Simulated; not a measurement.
## Tc of YbInCu4 (F-43m) from its phonons

What Tc do the phonons of YbInCu4 (F-43m) give, and how does it depend on μ*? The cell shown first is a relaxed one, from steps not shown here.

Main program and level: unnamed code; DFT PBEsol, scalar-relativistic, plane waves, PAW; PAW set soft_1.

## 1. The cell after earlier relaxation steps

The structure is cubic, space group F-43m (No. 216). The conventional cell has a = 7.104 Å, b = 7.104 Å, c = 7.104 Å, α = 90.00°, β = 90.00°, γ = 90.00°. Nearest to Yb lie 12 Cu at 2.95 Å and 4 In at 3.08 Å. In has 12 Cu at 2.94 Å and 4 Yb at 3.08 Å nearest. Nearest to Cu lie 6 Cu at 2.50 to 2.52 Å and 3 In at 2.94 Å and 3 Yb at 2.95 Å. Farther neighbours are not listed.

## 2. Coupling and resistivity: q 2×2×2, k 6×6×6, scattering 8×8×8

The run that gives the couplings also evaluates McMillan's and Allen and Dynes's formulas and, where asked, the Eliashberg equations, over a range of μ*.

The input, input.yaml:

```yaml
crystal:
  lattice:
    - [0.0, 3.5520722312, 3.5520722312]
    - [3.5520722312, 0.0, 3.5520722312]
    - [3.5520722312, 3.5520722312, 0.0]
  atoms:
    - { symbol: Yb, position: [0.25, 0.25, 0.25] }
    - { symbol: In, position: [0.0, 0.0, 0.0] }
    - { symbol: Cu, position: [0.6254877182, 0.6254877182, 0.6254877182] }
    - { symbol: Cu, position: [0.1235368455, 0.6254877182, 0.6254877182] }
    - { symbol: Cu, position: [0.6254877182, 0.6254877182, 0.1235368455] }
    - { symbol: Cu, position: [0.6254877182, 0.1235368455, 0.6254877182] }
kpoints:
  mp_grid: { grid: [6, 6, 6] }
hamiltonian:
  xc: pbesol
  pseudopotentials: { kind: paw, paw: { folder: soft_1 }, xc_functional: pbe }
scf:
  occupations: { method: methfessel_paxton, width: 0.2 }
output:
  eigenvalues: true
phonons:
  method: dfpt
  qmesh: [2, 2, 2]
  temperatures: { t_max: 1000, t_step: 50 }
  qpath:
    path:
      - [[0.0, 0.0, 0.0], [-0.5, -0.5, 0.0], [-0.375, -0.375, 0.25]]
      - [[-0.375, 0.0, 0.375], [0.0, 0.0, 0.0], [0.0, 0.0, 0.5], [-0.5, -0.25, 0.25], [-0.5, -0.5, 0.0]]
    npoints: 10
  electrical_resistivity:
    mesh: [8, 8, 8]
    temperatures: [20.0, 50.0, 80.0, 100.0, 150.0, 200.0, 273.0, 300.0, 400.0, 500.0, 600.0, 800.0]
  superconductivity: { mesh: [8, 8, 8] }
```

On the command line:

```sh
$ dft run input.yaml --threads 8 --pin off --max-ram 20480MiB --backend cpu --events-out ev --progress --plain --runs-dir out
```

Numbers of over 12 decimals in the logs are rounded to 6 here.

What it wrote:

```text
Engine: dft, aarch64-unknown-linux-gnu
Pseudopotentials: kind: paw
Pseudopotential: Yb, paw, valence charge 24, recommended cutoff 420 eV (normal), soft_1/Yb.paw
Pseudopotential: In, paw, valence charge 13, recommended cutoff 420 eV (normal), soft_1/In.paw
Pseudopotential: Cu, paw, valence charge 19, recommended cutoff 420 eV (normal), soft_1/Cu.paw
Functional definition: PBEsol
  exchange = pbesol_x
  correlation = pbesol_c
Crystal: 6 atoms, lattice volume = 89.635 Å³
Basis set: ecut = 420 eV, 1807 PW (Γ), exchange–correlation on 72×72×72 points (8 copies of the dense FFT grid, shifted against one another)
Bands: 68, of which v1, the nominal top of the filled ones, is band 57 counted from 1 (56 counted from 0)
Symmetry: 24 space group operations
k-points: 16 of 216 (time reversal used)
Non-local potential: Yb, projectors of the file, l = 0: 3, l = 1: 2, l = 2: 2, l = 3: 3
Non-local potential: In, projectors of the file, l = 0: 2, l = 1: 2, l = 2: 2, l = 3: 1
Non-local potential: Cu, projectors of the file, l = 0: 3, l = 1: 2, l = 2: 3, l = 3: 1
PAW form: soft (Blöchl's): semilocal exchange-correlation on the pseudo side does not see the compensation charge
PAW frozen core: Yb, regenerated for the run's functional, and the local potential with it (the file was generated under x = pbe(κ = 0.804, μ = 0.219515), c = pbe(β = 0.066725))
PAW frozen core: In, regenerated for the run's functional, and the local potential with it (the file was generated under x = pbe(κ = 0.804, μ = 0.219515), c = pbe(β = 0.066725))
PAW frozen core: Cu, regenerated for the run's functional, and the local potential with it (the file was generated under x = pbe(κ = 0.804, μ = 0.219515), c = pbe(β = 0.066725))
PAW one-centre angular grid: Yb, 590 points (default); XC on 64 Gauss nodes
PAW one-centre angular grid: In, 590 points (default); XC on 64 Gauss nodes
PAW one-centre angular grid: Cu, 590 points (default); XC on 64 Gauss nodes
Initial density: superposition of atomic densities (chi_scale 0.1, normalization cell, long waves kept (reshape's long-wave potential 0.00 eV rms))
Initial wavefunctions: pseudopotential atomic-orbital guess
Functional: x = pbesol(κ = 0.804, μ = 0.123457), c = pbesol(β = 0.046)
SCF iter   1: F=—  HF=-45567.361872 eV  |F-HF|=—  |Δ(HF+E_count)|=         —  Δρ=3.55e-1  dr2=8.07e1  ethr=3.10e-3  ⟨swp⟩=5.7  Hψ=4580  notcnv=0
preconditioner: auto → Kerker (q_TF=auto, 2.836 Å⁻¹)  [metal: Δε(μ)=0.072 eV  Ē_g=9.921 eV  σ=0.200 eV  W_gap=0.29  n_scr=26 (ndim 8)  ℏωp=34.9 eV  f_vac=0.000  D(μ)=5.66/eV (n_scr^D=58)]
SCF iter   2: F=—  HF=-45560.851729 eV  |F-HF|=—  |Δ(HF+E_count)|=    6.51e0  S|Δr|=    0.00e0  Δρ=1.46e-1  dr2=1.41e1  ethr=3.10e-3  ⟨swp⟩=3.1  Hψ=2338  notcnv=0  defer=77
SCF iter   3: F=—  HF=-45559.226943 eV  |F-HF|=—  |Δ(HF+E_count)|=    1.62e0  S|Δr|=    0.00e0  Δρ=4.72e-2  dr2=1.81e0  ethr=3.10e-3  ⟨swp⟩=3.0  Hψ=1663  notcnv=0  defer=70
SCF iter   4: F=—  HF=-45559.016378 eV  |F-HF|=—  |Δ(HF+E_count)|=   2.11e-1  S|Δr|=    0.00e0  Δρ=4.34e-2  dr2=1.33e0  ethr=1.60e-3  ⟨swp⟩=2.1  Hψ=1983  notcnv=0  defer=73
SCF iter   5: F=—  HF=-45558.838422 eV  |F-HF|=—  |Δ(HF+E_count)|=   1.78e-1  S|Δr|=    0.00e0  Δρ=1.89e-2  dr2=2.91e-1  ethr=1.17e-3  ⟨swp⟩=2.0  Hψ=1571  notcnv=0  defer=73
SCF iter   6: F=—  HF=-45558.815906 eV  |F-HF|=—  |Δ(HF+E_count)|=   2.25e-2  S|Δr|=    0.00e0  Δρ=1.85e-2  dr2=2.29e-1  ethr=2.57e-4  ⟨swp⟩=2.1  Hψ=1896  notcnv=0  defer=71
SCF iter   7: F=—  HF=-45558.811629 eV  |F-HF|=—  |Δ(HF+E_count)|=   4.28e-3  S|Δr|=    0.00e0  Δρ=1.06e-2  dr2=7.89e-2  ethr=2.03e-4  ⟨swp⟩=1.6  Hψ=1088  notcnv=0  defer=71
SCF iter   8: F=—  HF=-45558.811419 eV  |F-HF|=—  |Δ(HF+E_count)|=   2.10e-4  S|Δr|=    0.00e0  Δρ=8.46e-3  dr2=5.37e-2  ethr=6.98e-5  ⟨swp⟩=2.0  Hψ=1835  notcnv=0  defer=71
SCF iter   9: F=—  HF=-45558.807547 eV  |F-HF|=—  |Δ(HF+E_count)|=   3.87e-3  S|Δr|=    0.00e0  Δρ=2.71e-3  dr2=5.38e-3  ethr=4.76e-5  ⟨swp⟩=1.1  Hψ=1010  notcnv=0  defer=71
SCF iter  10: F=—  HF=-45558.807093 eV  |F-HF|=—  |Δ(HF+E_count)|=   4.54e-4  S|Δr|=    0.00e0  Δρ=3.19e-4  dr2=7.40e-5  ethr=4.76e-6  ⟨swp⟩=2.0  Hψ=1499  notcnv=0  defer=71
[...]
SCF 1 converged in 19 iterations: F = -45558.807067 eV  dr2 = 1.30e-12
  greatest PAW one-centre occupation: 1.000 electrons in one spin orbital (limit 2), on the Cu atom at site 5 (counted from 0), in its partial waves of l = 0
phonons: the bands overlap, so this run is a metal and interpolates without the dipole-dipole term. If the crystal is really an insulator or semiconductor, its LO-TO splitting is missing
NSCF: frozen V_eff on 16 k-points
NSCF: frozen V_eff on 68 k-points
DFPT response loops at q = (0, 0, 0) (fractional): preconditioner auto → Kerker (q_TF=auto, 2.836 Å⁻¹) (partly filled bands, converged f_vac=0.000); β = 1.00, the filter's whole step (`scf.mixing.beta` (0.50) is not read by the response loops under this deck's `scf.mixing.preconditioner`; to damp them name `kerker` or `kerker_dos`, under which they read `scf.mixing.beta`, and type it under 1.00, their step now; both keys bind the ground state too); Broyden in place of MSR1
NSCF: frozen V_eff on 224 k-points
DFPT response loops at q = (0, 0, -0.5) (fractional): mixed as the last ones told, above
NSCF: frozen V_eff on 224 k-points
DFPT response loops at q = (0, -0.5, -0.5) (fractional): mixed as the last ones told, above
[...]
SCF iter  10: F=—  HF=-45558.807093 eV  |F-HF|=—  |Δ(HF+E_count)|=   4.54e-4  S|Δr|=    0.00e0  Δρ=3.19e-4  dr2=7.40e-5  ethr=4.76e-6  ⟨swp⟩=2.0  Hψ=1499  notcnv=0  defer=71
SCF iter  11: F=—  HF=-45558.807092 eV  |F-HF|=—  |Δ(HF+E_count)|=   5.60e-7  S|Δr|=    0.00e0  Δρ=1.62e-4  dr2=2.73e-5  ethr=6.55e-8  ⟨swp⟩=2.7  Hψ=1927  notcnv=0  defer=71
SCF iter  12: F=—  HF=-45558.807087 eV  |F-HF|=—  |Δ(HF+E_count)|=   5.35e-6  S|Δr|=    0.00e0  Δρ=5.86e-5  dr2=4.66e-6  ethr=2.41e-8  ⟨swp⟩=2.2  Hψ=1901  notcnv=0  defer=71
SCF iter  13: F=—  HF=-45558.807068 eV  |F-HF|=—  |Δ(HF+E_count)|=   1.93e-5  S|Δr|=    0.00e0  Δρ=3.97e-5  dr2=1.35e-6  ethr=4.13e-9  ⟨swp⟩=2.4  Hψ=2185  notcnv=0  defer=71
SCF iter  14: F=—  HF=-45558.807067 eV  |F-HF|=—  |Δ(HF+E_count)|=   4.22e-7  S|Δr|=    0.00e0  Δρ=1.52e-5  dr2=1.14e-7  ethr=1.19e-9  ⟨swp⟩=2.0  Hψ=1767  notcnv=0  defer=71
SCF iter  15: F=—  HF=-45558.807067 eV  |F-HF|=—  |Δ(HF+E_count)|=   2.10e-8  S|Δr|=    0.00e0  Δρ=7.70e-6  dr2=3.61e-8  ethr=1.01e-10  ⟨swp⟩=2.0  Hψ=1765  notcnv=0  defer=71
SCF iter  16: F=—  HF=-45558.807067 eV  |F-HF|=—  |Δ(HF+E_count)|=   3.96e-9  S|Δr|=    0.00e0  Δρ=2.01e-6  dr2=2.48e-9  ethr=3.19e-11  ⟨swp⟩=2.3  Hψ=1530  notcnv=0  defer=71
[...]
400.00      2.4925e1              no      2.4925e1      2.4925e1      2.4925e1        2.9332e1          2.4422e1
    500.00      3.1336e1              no      3.1336e1      3.1336e1      3.1336e1        3.7170e1          3.0704e1
    600.00      3.8089e1              no      3.8089e1      3.8089e1      3.8089e1        4.5370e1          3.7330e1
    800.00      5.1997e1              no      5.1997e1      5.1997e1      5.1997e1        6.2524e1          5.1046e1
  mean free path at 20 K (of a tensor a third of its trace): 2498 nm by what each carries, 1888 by the Fermi surface alone
  Hall coefficient in a weak field at 20 K (a third of the trace): -3.137e-10 m³/C (how far it moves between the two finest meshes is not known); by each state's relaxation time: -3.040e-10 m³/C; by a constant relaxation time: -2.832e-10 m³/C
  mean free path at 50 K (of a tensor a third of its trace): 125 nm by what each carries, 102 by the Fermi surface alone
  Hall coefficient in a weak field at 50 K (a third of the trace): -4.027e-10 m³/C (how far it moves between the two finest meshes is not known); by each state's relaxation time: -3.992e-10 m³/C; by a constant relaxation time: -2.839e-10 m³/C
  mean free path at 80 K (of a tensor a third of its trace): 44.7 nm by what each carries, 39.0 by the Fermi surface alone
  Hall coefficient in a weak field at 80 K (a third of the trace): -3.917e-10 m³/C (how far it moves between the two finest meshes is not known); by each state's relaxation time: -3.884e-10 m³/C; by a constant relaxation time: -2.834e-10 m³/C
  mean free path at 100 K (of a tensor a third of its trace): 30.6 nm by what each carries, 27.5 by the Fermi surface alone
  Hall coefficient in a weak field at 100 K (a third of the trace): -3.757e-10 m³/C (how far it moves between the two finest meshes is not known); by each state's relaxation time: -3.724e-10 m³/C; by a constant relaxation time: -2.828e-10 m³/C
  mean free path at 150 K (of a tensor a third of its trace): 18.1 nm by what each carries, 16.6 by the Fermi surface alone
  Hall coefficient in a weak field at 150 K (a third of the trace): -3.472e-10 m³/C (how far it moves between the two finest meshes is not known); by each state's relaxation time: -3.438e-10 m³/C; by a constant relaxation time: -2.814e-10 m³/C
  mean free path at 200 K (of a tensor a third of its trace): 13.5 nm by what each carries, 12.3 by the Fermi surface alone
  Hall coefficient in a weak field at 200 K (a third of the trace): -3.402e-10 m³/C (how far it moves between the two finest meshes is not known); by each state's relaxation time: -3.370e-10 m³/C; by a constant relaxation time: -2.804e-10 m³/C
  mean free path at 273 K (of a tensor a third of its trace): 10.3 nm by what each carries, 9.08 by the Fermi surface alone
  Hall coefficient in a weak field at 273 K (a third of the trace): -3.469e-10 m³/C (how far it moves between the two finest meshes is not known); by each state's relaxation time: -3.440e-10 m³/C; by a constant relaxation time: -2.804e-10 m³/C
  mean free path at 300 K (of a tensor a third of its trace): 9.56 nm by what each carries, 8.29 by the Fermi surface alone
  Hall coefficient in a weak field at 300 K (a third of the trace): -3.521e-10 m³/C (how far it moves between the two finest meshes is not known); by each state's relaxation time: -3.494e-10 m³/C; by a constant relaxation time: -2.807e-10 m³/C
  mean free path at 400 K (of a tensor a third of its trace): 7.55 nm by what each carries, 6.27 by the Fermi surface alone
  Hall coefficient in a weak field at 400 K (a third of the trace): -3.707e-10 m³/C (how far it moves between the two finest meshes is not known); by each state's relaxation time: -3.684e-10 m³/C; by a constant relaxation time: -2.832e-10 m³/C
  mean free path at 500 K (of a tensor a third of its trace): 6.24 nm by what each carries, 4.99 by the Fermi surface alone
  Hall coefficient in a weak field at 500 K (a third of the trace): -3.853e-10 m³/C (how far it moves between the two finest meshes is not known); by each state's relaxation time: -3.833e-10 m³/C; by a constant relaxation time: -2.861e-10 m³/C
  mean free path at 600 K (of a tensor a third of its trace): 5.36 nm by what each carries, 4.10 by the Fermi surface alone
  Hall coefficient in a weak field at 600 K (a third of the trace): -3.957e-10 m³/C (how far it moves between the two finest meshes is not known); by each state's relaxation time: -3.936e-10 m³/C; by a constant relaxation time: -2.893e-10 m³/C
  mean free path at 800 K (of a tensor a third of its trace): 4.52 nm by what each carries, 3.01 by the Fermi surface alone
  Hall coefficient in a weak field at 800 K (a third of the trace): -4.408e-10 m³/C (how far it moves between the two finest meshes is not known); by each state's relaxation time: -4.375e-10 m³/C; by a constant relaxation time: -3.056e-10 m³/C
  the resistivity times a path that all electrons share, by the Fermi surface of the deck's mesh alone (a third of the trace): 1.563e-15 Ω·m²
  not converged in the mesh (λ; λ_tr; the resistivity at 20 K by 17.42 %; the resistivity at 50 K by 10.16 %; the resistivity at 80 K by 23.02 %; the resistivity at 100 K by 30.53 %; the resistivity at 150 K by 44.60 %; the resistivity at 200 K by 53.68 %; the resistivity at 273 K by 62.01 %; the resistivity at 300 K by 64.84 %; the resistivity at 400 K by 74.27 %; the resistivity at 500 K by 80.91 %; the resistivity [...]
  vibrations of 8 cells: unjudged by the run; compare a larger repeat
  the changes of the potential over all sites missed a rigid shift's by 0.00 % (the site terms' by 0.02 %)
--- Superconductivity: potentials and phonons of a 2×2×2 supercell ---
           mesh         λ    ħω_log (meV)  μ* declared at (meV)
          8×8×8    0.2749          12.834               15.346
          4×4×4    0.0278          13.539               15.690
  λ by the species' shares of the modes' patterns: Yb 0.0608, In 0.0554, Cu 0.1587
  with the Fermi level up to 33.7 meV (the hardest mode) off, states and modes as they are: density of states 1.7745 to 6.4553 /eV of one spin and cell, λ 0.1055 to 0.2749
  transition temperature on the deck's mesh (K), isotropic and anisotropic, restricted to the Fermi surface (FSR) and over the full bandwidth (FBW), and the last with the density of states resolved in a narrower window:
        μ*   McMillan   Allen–Dynes      iso. FSR      iso. FBW    aniso. FSR    aniso. FBW  narrow window
      0.08      0.083         0.083    none_found    none_found         0.246         0.216          0.213
      0.10      0.028         0.028    none_found    none_found         0.132         0.119          0.119
      0.12      0.006         0.007    none_found    none_found    none_found    none_found     none_found
      0.13      0.003         0.003    none_found    none_found    none_found    none_found     none_found
      0.14      0.001         0.001    none_found    none_found    none_found    none_found     none_found
      0.16      0.000         0.000    none_found    none_found    none_found    none_found     none_found
      0.20      0.000         0.000    none_found    none_found    none_found    none_found     none_found
  none_found: no transition down to 0.1 K
  isotope coefficients −∂ln Tc/∂ln M under μ* = 0.13, the force constants as they are, of the isotropic transitions restricted to the Fermi surface and over the full bandwidth: Yb - and -, In - and -, Cu - and -
  gaps at the Fermi level over the full bandwidth under μ* = 0.1, 0.030 K: -0.002 to 0.064 meV
  not converged in the mesh (λ): between neighbouring meshes, the two finest first, λ moves by 89.88 % and the anisotropic transition temperature over the full bandwidth at μ* = 0.13 by nothing (neither mesh has one); converged means that the two finest part by at most 2.00 % and 5.00 %
  vibrations of 8 cells: unjudged by the run; compare a larger repeat
  the changes of the potential over all sites missed a rigid shift's by 0.00 % (the site terms' by 0.02 %)
[key lines of the parts left out:]
SCF converged after 19 iterations
Free energy (F): -45558.807067 eV
Fermi energy:    15.972212 eV
```

Run time: 6.8 min. Hardware: 8 threads of Arm Neoverse V1, shared host; peak memory 6.8 GiB; 50 min of CPU time.

Reading the cycles: dr2 is the Hartree energy of the density residual (eV), the measure of convergence; HF is the Harris–Foulkes estimate of the energy, which meets the free energy F at convergence.

Numbers from this step:

```
volume per atom                                                                : 14.94 Å³/atom
metallic on mesh                                                               : yes
gap on the k-mesh                                                              : 0 eV
zero point energy                                                              : 0.1532 eV/cell
share of imaginary modes in the plain interpolation between solved wavevectors : 0
highest frequency, solved or plainly interpolated                              : 271.8 cm⁻¹
Debye temperature (second moment)                                              : 270 K
resistivity at 300 K                                                           : 18.86 μΩ cm
coupling constant λ                                                            : 0.2749
density of states at the Fermi level                                           : 5.366 states/eV a spin and cell
log mean phonon energy ħω_log                                                  : 12.83 meV
transport coupling constant λ_tr                                               : 0.4652, 0.4652, 0.4652 (xx, yy, zz)
Drude plasma energy                                                            : 3.291, 3.291, 3.291 eV (xx, yy, zz)
resistivity times mean free path                                               : 15.63, 15.63, 15.63 × 10⁻¹⁶ Ω m² (xx, yy, zz)
second-moment phonon energy ħω₂                                                : 15.35 meV
```

An empty cell: under 1 mK by a formula, or no transition down to the floor of the Eliashberg search. Transition temperatures:

```csv
μ*,McMillan Tc (K),Allen–Dynes Tc (K),anisotropic Fermi-surface Tc (K),anisotropic full bandwidth Tc (K),anisotropic narrow window Tc (K)
0.08,0.0826,0.0834,0.246,0.216,0.213
0.1,0.0279,0.0282,0.132,0.119,0.119
0.12,0.00647,0.00652,-,-,-
0.13,0.00253,0.00254,-,-,-
0.14,-,-,-,-,-
0.16,-,-,-,-,-
0.2,-,-,-,-,-
```

(Part 1 of 2 ends here.)

[Logs are printed without paths, hosts, clocks, repeated set-up lines and the standing remarks that a program may print on its own settings, such as how far it seeks lower states.]

[Hosts, paths, dates, database ids (printed as entryN), source tags and the programs' standing remarks are cut or masked in the printed files.]
